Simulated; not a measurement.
# Starting-point dependence of the GW gap of Zr3N4 (R-3m), part 2 of 2

Aim: G0W0 for Zr3N4 (R-3m) on several starting functionals, at one mesh, band count and screening cutoff.

G0W0 on several functionals, plane waves, PAW. Known limits of the many-body steps: not at the basis limit; no spin-orbit coupling.

So far. Step 2 (G0W0 on LDA): The gap on the mesh goes from 1.04 eV to 1.64 eV, a correction of +0.60 eV. Between the two edge states, bare exchange in place of the xc potential would open the gap by 7.33 eV, and correlation takes back 6.73 eV.

In doubt: masses and optical values from hybrid runs of this build are listed as unsure (steps 3, 4), which bears on the screening that GW takes from such a start.

**3. G0W0 on HSE06**

The same correction from a different start measures what one shot leaves open.

This step: G0W0 on HSE06, plane waves, PAW; PAW set soft_1.

The input, input.yaml:

```yaml
crystal:
  lattice:
    - [1.7177219876, 0.9917272519, 8.4506936434]
    - [-1.7177219876, 0.9917272519, 8.4506936434]
    - [0.0, -1.9834545038, 8.4506936434]
  atoms:
    - { symbol: Zr, position: [0.22195289, 0.22195289, 0.22195289] }
    - { symbol: Zr, position: [0.77804711, 0.77804711, 0.77804711] }
    - { symbol: Zr, position: [0.0, 0.0, 0.0] }
    - { symbol: "N", position: [0.62178125, 0.62178125, 0.62178125] }
    - { symbol: "N", position: [0.86793999, 0.86793999, 0.86793999] }
    - { symbol: "N", position: [0.13206001, 0.13206001, 0.13206001] }
    - { symbol: "N", position: [0.37821875, 0.37821875, 0.37821875] }
kpoints:
  mp_grid: { grid: [6, 6, 6] }
hamiltonian:
  xc: hse06
  pseudopotentials: { kind: paw, paw: { folder: soft_1 } }
scf:
  occupations: { method: fixed }
gw:
  n_empty_bands: 317
  ecut_chi: 138
  qp_bands: [v2, c2]
  qp_kpoints: band_edges
  screening: { model: contour_deformation }
```

Launch:

```console
$ dft run input.yaml --threads 4 --pin off --max-ram 138240MiB --backend cuda --events-out ev --progress --plain --runs-dir out --devices 1 --max-vram 26GiB
```

Numbers of over 12 decimals in the logs are rounded to 6 here.

Log:

```text
GPUs: using 1 of 1 available (devices: 1).
[...]
davidson cushion auto → on  (no smearing: the cushion is to keep the highest requested band from converging to the state above it; pin scf.eigensolver.cushion to override)
[...]
GPU FFT provider: cuFFT
GPU libraries: cuBLAS 13.8.2, cuFFT 12.4.0, cuSOLVER 12.3.4
Crystal: 7 atoms, lattice volume = 86.375 Å³
Basis set: ecut = 420 eV, 1709 PW (Γ)
Bands: 35, of which v1, the nominal top of the filled ones, is band 28 counted from 1 (27 counted from 0)
Symmetry: 12 space group operations
[...]
k-points: 32 of 216
[...]
GPU buffer pool allocated for 216000 grid points (all kernels)
[...]
SCF iter   1: F=—  HF=-14099.931452 eV  |F-HF|=—  |Δ(HF+E_count)|=         —  Δρ=9.09e-2  dr2=9.11e0  ethr=1.00e-1  ⟨swp⟩=3.1  Hψ=3271  notcnv=0
[...]
SCF iter   7: F=-14098.048158 eV  HF=-14098.048158 eV  |F-HF|=5.25e-7  |Δ(HF+E_count)|=   2.12e-4  Δρ=5.38e-4  dr2=1.16e-4  ethr=2.03e-7  ⟨swp⟩=3.2  Hψ=5473  notcnv=0  defer=1
SCF 1 stopped early in 7 iterations: F = -14098.048158 eV  dr2 = 1.16e-4
[...]
GPU FFT provider: cuFFT
GPU libraries: cuBLAS 13.8.2, cuFFT 12.4.0, cuSOLVER 12.3.4
[...]
GPU buffer pool allocated for 216000 grid points (all kernels)
[...]
Free energy (F): -14104.978817 eV
Frozen-core exchange: fock
[...]
Internal energy: -14104.978817 eV  (E = F + TS)
E sigma→0 (E₀):  -14104.978817 eV
Fermi energy:    13.810943 eV
[...]
--- Band table (eV; the first three rows and the last of 32) ---
  k-point 0: bands = [... 24 lower, 10.8266, 12.5099, 12.5099, 13.8109, 15.8877, 15.8877, 16.5167]
  k-point 1: bands = [... 24 lower, 11.0282, 11.9059, 11.9968, 13.1041, 16.0281, 16.7586, 17.0947]
  k-point 2: bands = [... 24 lower, 11.1404, 11.5704, 12.2007, 12.3215, 15.8679, 17.3681, 17.7251]
  k-point 31: bands = [... 24 lower, 12.0060, 12.5603, 12.5603, 13.0623, 16.1313, 16.1313, 16.8134]
  guard bands above this table: 4 of the run's 35 bands. The solve was not asked for them (output.publish_guard_bands: true or output.eigenvalues: true publishes all)
[...]
0    27     12.5099   -20.4014     2.4755   -18.1355  0.7777    12.7191    12.7195  root
     0    28     13.8109   -20.7416     2.3151   -18.7076  0.7803    14.0914    14.0921  root
     0    29     15.8877   -10.2147    -4.8496   -15.2565  0.8081    16.0804    16.0800  root
     0    30     15.8877   -10.2147    -4.8496   -15.2565  0.8081    16.0804    16.0800  root
     1    27     11.9968   -20.0084     2.4170   -17.7847  0.7779    12.1897    12.1901  root
     1    28     13.1041   -20.3805     2.3771   -18.2616  0.7787    13.3617    13.3623  root
     1    29     16.0281   -10.2969    -4.5948   -15.0703  0.8053    16.2069    16.2065  root
     1    30     16.7586   -10.9175    -4.8631   -15.9998  0.7974    16.9782    16.9777  root
[...]
31    27     12.5603   -20.5826     2.5251   -18.2753  0.7773    12.7778    12.7782  root
    31    28     13.0623   -20.5536     2.4018   -18.4133  0.7778    13.3232    13.3239  root
    31    29     16.1313   -10.4061    -4.9491   -15.5566  0.8038    16.3332    16.3328  root
    31    30     16.1313   -10.4061    -4.9491   -15.5566  0.8038    16.3332    16.3328  root
```

The job ended after 2.9 min (1 × NVIDIA H100 80GB HBM3 (shared by 3 runs) with 4 threads of AMD EPYC 7R13 (Zen 3), shared host; peak memory 3.1 GiB; 5.4 min of CPU time).

Numbers from this step:

```
bands summed                                 : 345
RPA ε∞ on this mesh (eigenvalues)            : 6.856, 8.099, 8.099
plane waves in the screening matrix          : 329
q-points in the mesh                         : 216
G0W0 gap on the mesh                         : 1.820 eV
k of the valence top                         : 0, 0, 0
k of the conduction bottom                   : 0, -0.5, -0.5
starting gap on the mesh                     : 1.924 eV
Z at the valence top                         : 0.7803
Z at the conduction bottom                   : 0.8045
least direct G0W0 gap on the computed points : 1.988 eV
```

Against the run with 6×6×6 mesh, 317 empty bands, screening to 138 eV, PAW set soft_1 files on LDA, the gap moves by +0.18 eV, while the start moved by +0.89 eV.

**4. G0W0 on PBE0**

This step: G0W0 on PBE0, plane waves, PAW; PAW set soft_1.

input.yaml: that of step 3 with these lines changed.

```diff
@@ -16,3 +16,3 @@
 hamiltonian:
-  xc: hse06
+  xc: pbe0
   pseudopotentials: { kind: paw, paw: { folder: soft_1 } }
```

Log:

```text
GPUs: using 1 of 1 available (devices: 1).
[...]
GPU FFT provider: cuFFT
GPU libraries: cuBLAS 13.8.2, cuFFT 12.4.0, cuSOLVER 12.3.4
Crystal: 7 atoms, lattice volume = 86.375 Å³
Basis set: ecut = 420 eV, 1709 PW (Γ)
Bands: 35, of which v1, the nominal top of the filled ones, is band 28 counted from 1 (27 counted from 0)
Symmetry: 12 space group operations
[...]
k-points: 32 of 216
[...]
1    29     16.3811   -10.2606    -4.5006   -14.6811  0.8170    16.3011    16.3010  root
     1    30     17.1260   -10.8761    -4.7623   -15.5964  0.8098    17.0841    17.0841  root
[...]
31    27     12.2198   -20.5975     2.4417   -18.6310  0.7900    12.6933    12.6950  root
    31    28     12.7108   -20.5890     2.3325   -18.7959  0.7908    13.2481    13.2503  root
    31    29     16.4866   -10.3847    -4.8400   -15.1729  0.8157    16.4348    16.4347  root
    31    30     16.4866   -10.3847    -4.8400   -15.1729  0.8157    16.4348    16.4347  root
[key lines of the parts left out:]
Free energy (F): -14104.376320 eV
Fermi energy:    13.474104 eV
```

It took 2.3 min on 1 × NVIDIA H100 80GB HBM3 (shared by 3 runs) with 4 threads; peak memory 3 GiB.

This step gave:

```
bands summed                                 : 345
RPA ε∞ on this mesh (eigenvalues)            : 6.208, 7.275, 7.275
plane waves in the screening matrix          : 329
G0W0 gap on the mesh                         : 1.977 eV
k of the valence top                         : 0, 0, 0
k of the conduction bottom                   : 0, -0.5, -0.5
starting gap on the mesh                     : 2.616 eV
least direct G0W0 gap on the computed points : 2.155 eV
```

Against the run with 6×6×6 mesh, 317 empty bands, screening to 138 eV, PAW set soft_1 files on HSE06, the gap moves by +0.16 eV, while the start moved by +0.69 eV.

**5. Side by side**

All on the 6×6×6 mesh with 317 empty bands and screening to 138 eV. Times are wall times on 1 × NVIDIA H100 80GB HBM3 (shared by 3 runs) with 4 threads of AMD EPYC 7R13 (Zen 3), shared host, good to a factor of about two.

```
start  starting gap (eV)  shift (eV)  G0W0 gap (eV)  RPA ε∞ (harmonic mean)  Z (valence, conduction)     time
  LDA               1.04       +0.60           1.64                   10.92               0.75, 0.77  1.7 min
HSE06               1.92       −0.10           1.82                    7.64               0.78, 0.80  2.9 min
 PBE0               2.62       −0.64           1.98                    6.88               0.79, 0.82  2.3 min
```

The parts of the quasiparticle energy at the two band edges (eV; QP = start + Σx + Σc − Vxc):

```
  run               edge  start      Σx     Σc     Vxc     Z     QP
  LDA        valence top  13.96  -20.55   2.24  -18.38  0.75  14.03
  LDA  conduction bottom  15.00  -11.06  -4.49  -16.21  0.77  15.66
HSE06        valence top  13.81  -20.74   2.32  -18.71  0.78  14.09
HSE06  conduction bottom  15.73  -10.52  -4.34  -15.03  0.80  15.91
 PBE0        valence top  13.47  -20.77   2.25  -19.07  0.79  14.02
 PBE0  conduction bottom  16.09  -10.49  -4.25  -14.64  0.82  16.00
```

For a hybrid start, Vxc holds its share of exact exchange.

**6. Results**

```yaml
g0w0_lda: 1.64 eV (start 1.04 eV)
g0w0_hse06: 1.82 eV (start 1.92 eV)
g0w0_pbe0: 1.98 eV (start 2.62 eV)
known_limits: not at the basis limit; no spin-orbit coupling
```

What this shows: The starting gaps span 1.58 eV and the G0W0 gaps 0.34 eV. Between LDA and PBE0, 0.34 eV of the 1.58 eV survives, 22 %. PBE0 screens less than LDA (ε∞ 6.88 against 10.92). Of the 0.34 eV by which its G0W0 gap is higher, the correlation part gives +0.23 eV, and exchange with the one-particle terms, which follow the orbitals, +0.11 eV. On HSE06 and PBE0 the correction is negative: that start lies above its own G0W0 value. The smallest correction, −0.10 eV, is on HSE06, the start nearest to reproducing itself. Bands and cutoff are finite, so the gap is not at the basis limit. The miss can reach some tenths of an eV and take either sign; the mesh is an error of its own. The program warns that the mesh is coarse for exact exchange, which bears on the hybrid start's gap. The many-body steps are scalar-relativistic: spin-orbit coupling is not in them.

[Paths, hosts, dates, memory and timing lines, banners, echoed tables and standing remarks are left out of the program output.]

[Logs are printed without paths, hosts, clocks, repeated set-up lines and the standing remarks that a program may print on its own settings, such as how far it seeks lower states.]

[Runs of the session that timed out or met a known fault of the program may be left out.]

[Cells called generated may have been cut or substituted from an entry of the Crystallography Open Database or the Materials Project.]

[Hosts, paths, dates, database ids (printed as entryN), source tags and the programs' standing remarks are cut or masked in the printed files.]
